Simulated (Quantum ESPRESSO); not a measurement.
# Collinear magnetic orders of Cr2CoO4 (Cochromite) with Quantum ESPRESSO, part 2 of 3

Does Cr2CoO4 (Cochromite) prefer parallel or opposed moments?

Quantum ESPRESSO 7.5; PBE with U = 3.5 eV on Co d and U = 3.5 eV on Cr d (ortho-atomic projectors); plane waves with GBRV 1.5 PBE potentials, no spin-orbit coupling.

So far, absolute magnetization (μB): step 2 (start 1: ferro ++++++) 18.2.

## 3. Start 2: antiferro ++−−+−

Input file pw.in:

```
&CONTROL
  calculation = 'scf'
  prefix = 'pwscf'
  outdir = './tmp'
  pseudo_dir = './pseudo'
  disk_io = 'nowf'
  tprnfor = .true.
  tstress = .true.
/
&SYSTEM
  ibrav = 0
  celldm(1) = 8
  nat = 14
  ntyp = 5
  ecutwfc = 40
  ecutrho = 280
  nbnd = 87
  occupations = 'smearing'
  smearing = 'fd'
  degauss = 0.00367493
  nspin = 2
  starting_magnetization(1) = 0.2143
  starting_magnetization(2) = -0.2143
  starting_magnetization(3) = 0.1765
  starting_magnetization(4) = -0.1765
  starting_magnetization(5) = 0
/
&ELECTRONS
  conv_thr = 2.8d-08
  electron_maxstep = 150
  mixing_beta = 0.3
/
ATOMIC_SPECIES
Cr1    51.9961 cr_pbe_v1.5.uspp.F.UPF
Cr2    51.9961 cr_pbe_v1.5.uspp.F.UPF
Co1    58.9332 co_pbe_v1.2.uspp.F.UPF
Co2    58.9332 co_pbe_v1.2.uspp.F.UPF
O      15.9990 o_pbe_v1.2.uspp.F.UPF
CELL_PARAMETERS alat
   0.0000000000000    0.9843819598941    0.9843819598941
   0.9843819598941    0.0000000000000    0.9843819598941
   0.9843819598941    0.9843819598941    0.0000000000000
ATOMIC_POSITIONS crystal
Cr1     0.1250000000    0.1250000000    0.1250000000
Cr1     0.6250000000    0.1250000000    0.1250000000
Cr2     0.1250000000    0.1250000000    0.6250000000
Cr2     0.1250000000    0.6250000000    0.1250000000
Co1     0.7500000000    0.7500000000    0.7500000000
Co2     0.5000000000    0.5000000000    0.5000000000
O       0.8860000000    0.8860000000    0.8860000000
O       0.9080000000    0.3640000000    0.3640000000
O       0.8860000000    0.8860000000    0.3420000000
O       0.3640000000    0.9080000000    0.3640000000
O       0.3420000000    0.8860000000    0.8860000000
O       0.3640000000    0.3640000000    0.3640000000
O       0.8860000000    0.3420000000    0.8860000000
O       0.3640000000    0.3640000000    0.9080000000
K_POINTS automatic
6 6 6 0 0 0
HUBBARD {ortho-atomic}
U Cr1-3d 3.5000
U Cr2-3d 3.5000
U Co1-3d 3.5000
U Co2-3d 3.5000
```

Launch:

```bash
$ OMP_NUM_THREADS=1 mpirun -n 4 pw.x -nk 4 -in pw.in > pw.out
```

What it wrote:

```text
[banner, memory and clock lines left out]
Program PWSCF v.7.5 starts

     Message from routine setup:
     using ibrav=0 with symmetry is DISCOURAGED, use correct ibrav instead

     bravais-lattice index     =            0
     lattice parameter (alat)  =       8.0000  a.u.
     unit-cell volume          =     976.7668 (a.u.)^3
     number of atoms/cell      =           14
     number of atomic types    =            5
     number of electrons       =       138.00
     number of Kohn-Sham states=           87
     kinetic-energy cutoff     =      40.0000  Ry
     charge density cutoff     =     280.0000  Ry
     scf convergence threshold =      2.8E-08
     mixing beta               =       0.3000
     number of iterations used =            8  plain     mixing
     Exchange-correlation= SLA  PW   PBE  PBE
                           (   1   4   3   4   0   0   0)
     Hubbard projectors: ortho-atomic
     Hubbard parameters of DFT+U (Dudarev formulation) in eV:
     U(Cr1-3d) =  3.5000
     U(Cr2-3d) =  3.5000
     U(Co1-3d) =  3.5000
     U(Co2-3d) =  3.5000

     Internal variables: lda_plus_u =T, lda_plus_u_kind = 0

     Internal variables: orbital_resolved =F, hub_pot_fix =F, apply_U = F

     celldm(1)=   8.000000  celldm(2)=   0.000000  celldm(3)=   0.000000
     celldm(4)=   0.000000  celldm(5)=   0.000000  celldm(6)=   0.000000

     crystal axes: (cart. coord. in units of alat)
               a(1) = (   0.000000   0.984382   0.984382 )
               a(2) = (   0.984382   0.000000   0.984382 )
               a(3) = (   0.984382   0.984382   0.000000 )

     reciprocal axes: (cart. coord. in units 2 pi/alat)
               b(1) = ( -0.507933  0.507933  0.507933 )
               b(2) = (  0.507933 -0.507933  0.507933 )
               b(3) = (  0.507933  0.507933 -0.507933 )

     PseudoPot. # 1 for Cr read from file:
     cr_pbe_v1.5.uspp.F.UPF
     Pseudo is Ultrasoft + core correction, Zval = 14.0

     PseudoPot. # 2 for Cr read from file:
     cr_pbe_v1.5.uspp.F.UPF
     Pseudo is Ultrasoft + core correction, Zval = 14.0

     PseudoPot. # 3 for Co read from file:
     co_pbe_v1.2.uspp.F.UPF
     Pseudo is Ultrasoft + core correction, Zval = 17.0

     PseudoPot. # 4 for Co read from file:
     co_pbe_v1.2.uspp.F.UPF
     Pseudo is Ultrasoft + core correction, Zval = 17.0

     PseudoPot. # 5 for O  read from file:
     o_pbe_v1.2.uspp.F.UPF
     Pseudo is Ultrasoft + core correction, Zval =  6.0

     atomic species   valence    mass     pseudopotential
     Cr1              14.00    51.99610     Cr( 1.00)
     Cr2              14.00    51.99610     Cr( 1.00)
     Co1              17.00    58.93320     Co( 1.00)
     Co2              17.00    58.93320     Co( 1.00)
     O                 6.00    15.99900     O ( 1.00)

     Starting magnetic structure
     atomic species   magnetization
     Cr1             0.214
     Cr2            -0.214
     Co1             0.176
     Co2            -0.176
     O               0.000

      4 Sym. Ops. (no inversion) found

   Cartesian axes

     site n.     atom                  positions (alat units)
         1        Cr1    tau(   1) = (   0.2460955   0.2460955   0.2460955  )
         2        Cr1    tau(   2) = (   0.2460955   0.7382865   0.7382865  )
         3        Cr2    tau(   3) = (   0.7382865   0.7382865   0.2460955  )
         4        Cr2    tau(   4) = (   0.7382865   0.2460955   0.7382865  )
         5        Co1    tau(   5) = (   1.4765729   1.4765729   1.4765729  )
         6        Co2    tau(   6) = (   0.9843820   0.9843820   0.9843820  )
         7        O      tau(   7) = (   1.7443248   1.7443248   1.7443248  )
         8        O      tau(   8) = (   0.7166301   1.2521339   1.2521339  )
         9        O      tau(   9) = (   1.2088210   1.2088210   1.7443248  )
        10        O      tau(  10) = (   1.2521339   0.7166301   1.2521339  )
        11        O      tau(  11) = (   1.7443248   1.2088210   1.2088210  )
        12        O      tau(  12) = (   0.7166301   0.7166301   0.7166301  )
        13        O      tau(  13) = (   1.2088210   1.7443248   1.2088210  )
        14        O      tau(  14) = (   1.2521339   1.2521339   0.7166301  )

     number of k points=    46  Fermi-Dirac smearing, width (Ry)=  0.0037
                       cart. coord. in units 2pi/alat
        k(    1) = (   0.0000000   0.0000000   0.0000000), wk =   0.0046296
        k(    2) = (   0.0846555   0.0846555  -0.0846555), wk =   0.0185185
        k(    3) = (   0.1693110   0.1693110  -0.1693110), wk =   0.0185185
        k(    4) = (  -0.2539665  -0.2539665   0.2539665), wk =   0.0092593
        k(    5) = (   0.1693110  -0.0000000   0.0000000), wk =   0.0092593
        [... 41 further k-points ...]

     Dense  grid:    77233 G-vectors     FFT dimensions: (  60,  60,  60)

     Smooth grid:    33487 G-vectors     FFT dimensions: (  45,  45,  45)

     Check: negative core charge=   -0.000018
     Generating pointlists ...
     new r_m :   0.1945 (alat units)  1.5560 (a.u.) for type    1
     new r_m :   0.1945 (alat units)  1.5560 (a.u.) for type    2
     new r_m :   0.1913 (alat units)  1.5304 (a.u.) for type    3
[...]
------------------------ ATOM    6 ------------------------
     Tr[ns(  6)] (up, down, total) =   0.17464  2.44888  2.62352
     Atomic magnetic moment for atom   6 =  -2.27424
     [... lines left out ...]
     Number of occupied Hubbard levels =   25.6173

     negative rho (up, down):  2.221E-03 2.221E-03

     total energy              =   -1539.29524642 Ry
     estimated scf accuracy    <      46.51788161 Ry

     total magnetization       =     0.00 Bohr mag/cell
     absolute magnetization    =    21.68 Bohr mag/cell

     iteration #  2     ecut=    40.00 Ry     beta= 0.30
     Davidson diagonalization with overlap
     ethr =  1.00E-02,  avg # of iterations =  3.7

     negative rho (up, down):  3.451E-03 3.451E-03

     total energy              =   -1553.44051207 Ry
     estimated scf accuracy    <      88.89082626 Ry

     total magnetization       =    -0.00 Bohr mag/cell
     absolute magnetization    =     3.86 Bohr mag/cell

     [... further iterations left out ...]

     iteration # 21     ecut=    40.00 Ry     beta= 0.30
     Davidson diagonalization with overlap
     ethr =  1.21E-10,  avg # of iterations =  2.8

     negative rho (up, down):  1.080E-02 1.080E-02

     total energy              =   -1557.23168732 Ry
     estimated scf accuracy    <       0.00000006 Ry

     total magnetization       =     0.00 Bohr mag/cell
     absolute magnetization    =    18.11 Bohr mag/cell

     iteration # 22     ecut=    40.00 Ry     beta= 0.30
     Davidson diagonalization with overlap
     ethr =  4.51E-11,  avg # of iterations =  2.0

     negative rho (up, down):  1.080E-02 1.080E-02

     Magnetic moment per site  (integrated on atomic sphere of radius R)
     atom   1 (R=0.195)  charge= 10.9298  magn=  2.4773
     atom   2 (R=0.195)  charge= 10.9298  magn=  2.4773
     atom   3 (R=0.195)  charge= 10.9298  magn= -2.4773
     atom   4 (R=0.195)  charge= 10.9298  magn= -2.4773
     atom   5 (R=0.191)  charge= 14.2239  magn=  2.4680
     atom   6 (R=0.191)  charge= 14.2239  magn= -2.4680
     atom   7 (R=0.191)  charge=  5.4765  magn=  0.0444
     atom   8 (R=0.191)  charge=  5.4768  magn= -0.0296
     atom   9 (R=0.191)  charge=  5.4768  magn=  0.0296
     atom  10 (R=0.191)  charge=  5.4765  magn= -0.0444
     atom  11 (R=0.191)  charge=  5.4765  magn=  0.0444
     atom  12 (R=0.191)  charge=  5.4768  magn= -0.0296
     atom  13 (R=0.191)  charge=  5.4768  magn=  0.0296
     atom  14 (R=0.191)  charge=  5.4765  magn= -0.0444

     End of self-consistent calculation

     =================== HUBBARD OCCUPATIONS ===================
     ------------------------ ATOM    1 ------------------------
     Tr[ns(  1)] (up, down, total) =   3.57144  0.57191  4.14335
     Atomic magnetic moment for atom   1 =   2.99952
     [... lines left out ...]
     ------------------------ ATOM    2 ------------------------
     Tr[ns(  2)] (up, down, total) =   3.57144  0.57191  4.14335
     Atomic magnetic moment for atom   2 =   2.99952
     [... lines left out ...]
     ------------------------ ATOM    3 ------------------------
     Tr[ns(  3)] (up, down, total) =   0.57192  3.57144  4.14336
     Atomic magnetic moment for atom   3 =  -2.99953
     [... lines left out ...]
     ------------------------ ATOM    4 ------------------------
     Tr[ns(  4)] (up, down, total) =   0.57192  3.57144  4.14336
     Atomic magnetic moment for atom   4 =  -2.99953
     [... lines left out ...]
     ------------------------ ATOM    5 ------------------------
     Tr[ns(  5)] (up, down, total) =   4.95010  2.29551  7.24561
     Atomic magnetic moment for atom   5 =   2.65459
     [... lines left out ...]
     ------------------------ ATOM    6 ------------------------
     Tr[ns(  6)] (up, down, total) =   2.29551  4.95010  7.24561
     Atomic magnetic moment for atom   6 =  -2.65459
     [... lines left out ...]
     Number of occupied Hubbard levels =   31.0646

     [... lines left out ...]
     the Fermi energy is    12.3294 ev

!    total energy              =   -1557.23168737 Ry
     estimated scf accuracy    <       0.00000002 Ry
     smearing contrib. (-TS)   =      -0.00000000 Ry
     internal energy E=F+TS    =   -1557.23168737 Ry

     The total energy is F=E-TS. E is the sum of the following terms:
     one-electron contribution =    -804.11228062 Ry
     hartree contribution      =     473.15838068 Ry
     xc contribution           =    -214.54317517 Ry
     ewald contribution        =   -1012.30625172 Ry
     Hubbard energy            =       0.57163946 Ry

     total magnetization       =    -0.00 Bohr mag/cell
     absolute magnetization    =    18.11 Bohr mag/cell

     convergence has been achieved in  22 iterations

     negative rho (up, down):  1.080E-02 1.080E-02

     Forces acting on atoms (cartesian axes, Ry/au):

     atom    1 type  1   force =     0.00161478    0.00193149    0.00193149
     atom    2 type  1   force =     0.00161478   -0.00193149   -0.00193149
     atom    3 type  2   force =     0.00161589    0.00193236   -0.00193236
     atom    4 type  2   force =     0.00161589   -0.00193236    0.00193236
     atom    5 type  3   force =     0.00246514    0.00000000   -0.00000000
     atom    6 type  4   force =     0.00245521   -0.00000000    0.00000000
     atom    7 type  5   force =    -0.00257316    0.00153933    0.00153933
     atom    8 type  5   force =    -0.00027154    0.00152063    0.00152063
     atom    9 type  5   force =    -0.00027172   -0.00152211    0.00152211
     atom   10 type  5   force =    -0.00257443   -0.00153944    0.00153944
     atom   11 type  5   force =    -0.00257316   -0.00153933   -0.00153933
     atom   12 type  5   force =    -0.00027154   -0.00152063   -0.00152063
     atom   13 type  5   force =    -0.00027172    0.00152211   -0.00152211
     atom   14 type  5   force =    -0.00257443    0.00153944   -0.00153944

     Total force =     0.010801     Total SCF correction =     0.000150

     Computing stress (Cartesian axis) and pressure

     negative rho (up, down):  1.080E-02 1.080E-02
          total   stress  (Ry/bohr**3)                   (kbar)     P=       85.27
   0.00057327  -0.00000000   0.00000000           84.33       -0.00        0.00
  -0.00000000   0.00058281   0.00000001           -0.00       85.73        0.00
   0.00000000   0.00000001   0.00058281            0.00        0.00       85.73
```

Elapsed: 10 min, on 4 MPI ranks of Intel Xeon at 2.70GHz, shared host; peak memory 1.6 GiB.

Spin moment in the atom's sphere by atom:

| atom | spin moment in the atom's sphere (μB) |
| --- | --- |
| Cr1 | 2.48 |
| Cr2 | 2.48 |
| Cr3 | -2.48 |
| Cr4 | -2.48 |
| Co5 | 2.47 |
| Co6 | -2.47 |
| O7 | 0.04 |
| O8 | -0.03 |
| O9 | 0.03 |
| O10 | -0.04 |
| O11 | 0.04 |
| O12 | -0.03 |
| O13 | 0.03 |
| O14 | -0.04 |

Numbers from this step:

- smearing term TS: 9.58e-11 eV
- pressure: 8.527 GPa
- magnetization: 0 μB
- absolute magnetization: 18.11 μB
- final state: antiferromagnetic

Spin density in the ac plane at fractional y = 0.342, with atoms of O within 0.2 Å of it.

Values in e/Å³, 16 rows by 16 columns, each cell a mean:
```
 0.02  0.06  0.05  0.01 -0.04 -0.11 -0.12 -0.04  0.02  0.06  0.05  0.02 -0.01  0.01  0.00 -0.02
-0.01  0.02  0.03  0.01 -0.03 -0.10 -0.05 -0.08 -0.02  0.02  0.03  0.01 -0.02 -0.05  0.03 -0.06
 0.00  0.00  0.01  0.01 -0.01 -0.02  0.01  0.00 -0.01  0.00  0.01  0.01  0.00 -0.01  0.11  0.08
 0.01  0.00  0.00  0.00  0.00  0.00  0.01  0.02  0.00  0.00  0.00  0.00  0.00  0.00  0.03  0.06
-0.01 -0.01 -0.01  0.00  0.00  0.00  0.00 -0.02 -0.02  0.00  0.00  0.00  0.00 -0.01 -0.01 -0.01
-0.07 -0.05 -0.03 -0.01  0.00  0.00  0.00 -0.07 -0.16 -0.06  0.00  0.00  0.00 -0.01 -0.03 -0.05
-0.12 -0.11 -0.05 -0.02  0.00  0.00  0.00 -0.07 -0.35 -0.27 -0.06  0.00  0.00  0.00 -0.02 -0.06
-0.08 -0.11 -0.06 -0.02  0.00  0.00  0.00 -0.04 -0.25 -0.34 -0.16 -0.03  0.00  0.00 -0.01 -0.02
-0.01 -0.05 -0.05 -0.01  0.02  0.01  0.00  0.00 -0.05 -0.07 -0.06 -0.03  0.00 -0.01  0.01  0.02
 0.02 -0.01 -0.02 -0.01  0.03  0.05 -0.04 -0.02  0.00  0.00  0.00  0.00  0.00 -0.03 -0.03  0.05
-0.01  0.00 -0.02 -0.01  0.00 -0.01 -0.17 -0.10 -0.01  0.00  0.00  0.00  0.00 -0.02 -0.11 -0.15
-0.03 -0.01 -0.02 -0.03 -0.02 -0.01 -0.05 -0.06 -0.02  0.00  0.00  0.00  0.00  0.00 -0.03 -0.07
 0.00  0.00 -0.01 -0.03 -0.03 -0.01  0.00  0.00  0.01  0.01  0.01  0.00  0.00  0.01  0.01  0.01
 0.06  0.05  0.01 -0.01 -0.02 -0.01  0.02  0.04  0.06  0.05  0.03  0.01  0.00  0.01  0.03  0.05
 0.12  0.11  0.05  0.01 -0.01 -0.01  0.01  0.05  0.12  0.12  0.06  0.02  0.00  0.00  0.02  0.06
 0.08  0.12  0.07  0.01 -0.01 -0.02 -0.01  0.02  0.08  0.12  0.07  0.02  0.00  0.00  0.00  0.02
```
Columns run along a (5.9 Å), rows up along c (5.9 Å). Atoms in or near the plane, at fractional coordinates: O at (0.91, 0.36), O at (0.36, 0.36), O at (0.89, 0.89), O at (0.36, 0.91).

Valence density in the ac plane at fractional y = 0.342, with atoms of O within 0.2 Å of it. It is the smooth field of the valence electrons, not physical close to the nuclei.

Ten even steps from '_' (0.1 e/Å³) to '@' (6.8 e/Å³), each cell a mean:
```
________--%%##::________::****::
..______..**@@++..______..##@@**
..________::==--..________--##**
..__________....____________..::
________________________________
________________________________
________________....____________
________....______..______....__
________--++--..________..--++::
::______--%%@@--________..==@@##
--______..++%%++..________::**%%
::________..----..__________..--
________________________________
________________________________
________________________________
________::--::__________......__
```
Columns run along a (5.9 Å), rows up along c (5.9 Å). Atoms in or near the plane, at fractional coordinates: O at (0.91, 0.36), O at (0.36, 0.36), O at (0.89, 0.89), O at (0.36, 0.91).

## 4. Start 3: ferri +++−++

Edit pw.in of step 3 so:

```diff
@@ -13,6 +13,6 @@
   nat = 14
-  ntyp = 5
+  ntyp = 4
   ecutwfc = 40
   ecutrho = 280
-  nbnd = 87
+  nbnd = 93
   occupations = 'smearing'
@@ -24,4 +24,3 @@
   starting_magnetization(3) = 0.1765
-  starting_magnetization(4) = -0.1765
-  starting_magnetization(5) = 0
+  starting_magnetization(4) = 0
 /
@@ -35,4 +34,3 @@
 Cr2    51.9961 cr_pbe_v1.5.uspp.F.UPF
-Co1    58.9332 co_pbe_v1.2.uspp.F.UPF
-Co2    58.9332 co_pbe_v1.2.uspp.F.UPF
+Co     58.9332 co_pbe_v1.2.uspp.F.UPF
 O      15.9990 o_pbe_v1.2.uspp.F.UPF
@@ -45,6 +43,6 @@
 Cr1     0.6250000000    0.1250000000    0.1250000000
-Cr2     0.1250000000    0.1250000000    0.6250000000
+Cr1     0.1250000000    0.1250000000    0.6250000000
 Cr2     0.1250000000    0.6250000000    0.1250000000
-Co1     0.7500000000    0.7500000000    0.7500000000
-Co2     0.5000000000    0.5000000000    0.5000000000
+Co      0.7500000000    0.7500000000    0.7500000000
+Co      0.5000000000    0.5000000000    0.5000000000
 O       0.8860000000    0.8860000000    0.8860000000
@@ -62,3 +60,2 @@
 U Cr2-3d 3.5000
-U Co1-3d 3.5000
-U Co2-3d 3.5000
+U Co-3d 3.5000
```

What it wrote:

```text
     [... lines left out ...]
Program PWSCF v.7.5 starts
     [... lines left out ...]
     number of atoms/cell      =           14
     [... lines left out ...]
     number of electrons       =       138.00
     number of Kohn-Sham states=           93
     kinetic-energy cutoff     =      40.0000  Ry
     charge density cutoff     =     280.0000  Ry
     scf convergence threshold =      2.8E-08
     [... lines left out ...]
     12 Sym. Ops., with inversion, found ( 6 have fractional translation)
     [... lines left out ...]
     number of k points=    32  Fermi-Dirac smearing, width (Ry)=  0.0037
     [... lines left out ...]
     iteration # 23     ecut=    40.00 Ry     beta= 0.30
     [... lines left out ...]
     Magnetic moment per site  (integrated on atomic sphere of radius R)
     atom   1 (R=0.195)  charge= 10.9342  magn=  2.5164
     atom   2 (R=0.195)  charge= 10.9342  magn=  2.5164
     atom   3 (R=0.195)  charge= 10.9342  magn=  2.5164
     atom   4 (R=0.195)  charge= 10.9255  magn= -2.4357
     atom   5 (R=0.191)  charge= 14.2201  magn=  2.4809
     atom   6 (R=0.191)  charge= 14.2201  magn=  2.4809
     atom   7 (R=0.191)  charge=  5.4773  magn=  0.0321
     atom   8 (R=0.191)  charge=  5.4773  magn=  0.0321
     atom   9 (R=0.191)  charge=  5.4773  magn=  0.0321
     atom  10 (R=0.191)  charge=  5.4775  magn=  0.0172
     atom  11 (R=0.191)  charge=  5.4773  magn=  0.0321
     atom  12 (R=0.191)  charge=  5.4773  magn=  0.0321
     atom  13 (R=0.191)  charge=  5.4775  magn=  0.0172
     atom  14 (R=0.191)  charge=  5.4773  magn=  0.0321
     [... lines left out ...]
     Tr[ns(  1)] (up, down, total) =   3.59308  0.54899  4.14206
     [... lines left out ...]
     Tr[ns(  2)] (up, down, total) =   3.59308  0.54899  4.14206
     [... lines left out ...]
     Tr[ns(  3)] (up, down, total) =   3.59308  0.54899  4.14206
     [... lines left out ...]
     Tr[ns(  4)] (up, down, total) =   0.59615  3.54844  4.14459
     [... lines left out ...]
     Tr[ns(  5)] (up, down, total) =   4.95100  2.28480  7.23579
     [... lines left out ...]
     Tr[ns(  6)] (up, down, total) =   4.95100  2.28480  7.23579
     [... lines left out ...]
     the Fermi energy is    11.9426 ev
!    total energy              =   -1557.22426200 Ry
     estimated scf accuracy    <       0.00000002 Ry
     smearing contrib. (-TS)   =      -0.00000000 Ry
     [... lines left out ...]
     total magnetization       =    12.00 Bohr mag/cell
     absolute magnetization    =    18.19 Bohr mag/cell
     convergence has been achieved in  23 iterations
     [... lines left out ...]
     Total force =     0.011259     Total SCF correction =     0.000225
     [... lines left out ...]
          total   stress  (Ry/bohr**3)                   (kbar)     P=       92.22
     [... lines left out ...]
```

The job ended after 8.1 min (4 MPI ranks; peak memory 1.4 GiB).

Spin moment in the atom's sphere by atom:

| atom | spin moment in the atom's sphere (μB) |
| --- | --- |
| Cr1 | 2.52 |
| Cr2 | 2.52 |
| Cr3 | 2.52 |
| Cr4 | -2.44 |
| Co5 | 2.48 |
| Co6 | 2.48 |
| O7 | 0.03 |
| O8 | 0.03 |
| O9 | 0.03 |
| O10 | 0.02 |
| O11 | 0.03 |
| O12 | 0.03 |
| O13 | 0.02 |
| O14 | 0.03 |

Read from the output:

* smearing term TS: 2.22e-11 eV
* pressure: 9.222 GPa
* magnetization: 12 μB
* absolute magnetization: 18.19 μB
* final state: ferrimagnetic

[end of part 2 of 3]

[Logs and program files are shortened in this print: banners, set-up blocks, solver, clock and traceback lines can be left out without a mark of their own.]

[Logs are printed without paths, hosts, clocks, repeated set-up lines and the standing remarks that a program may print on its own settings, such as how far it seeks lower states.]

[Hosts, paths, dates, database ids (printed as entryN), source tags and the programs' standing remarks are cut or masked in the printed files.]

[Where a cell is said to come from a database of computed structures, the database is the Materials Project.]
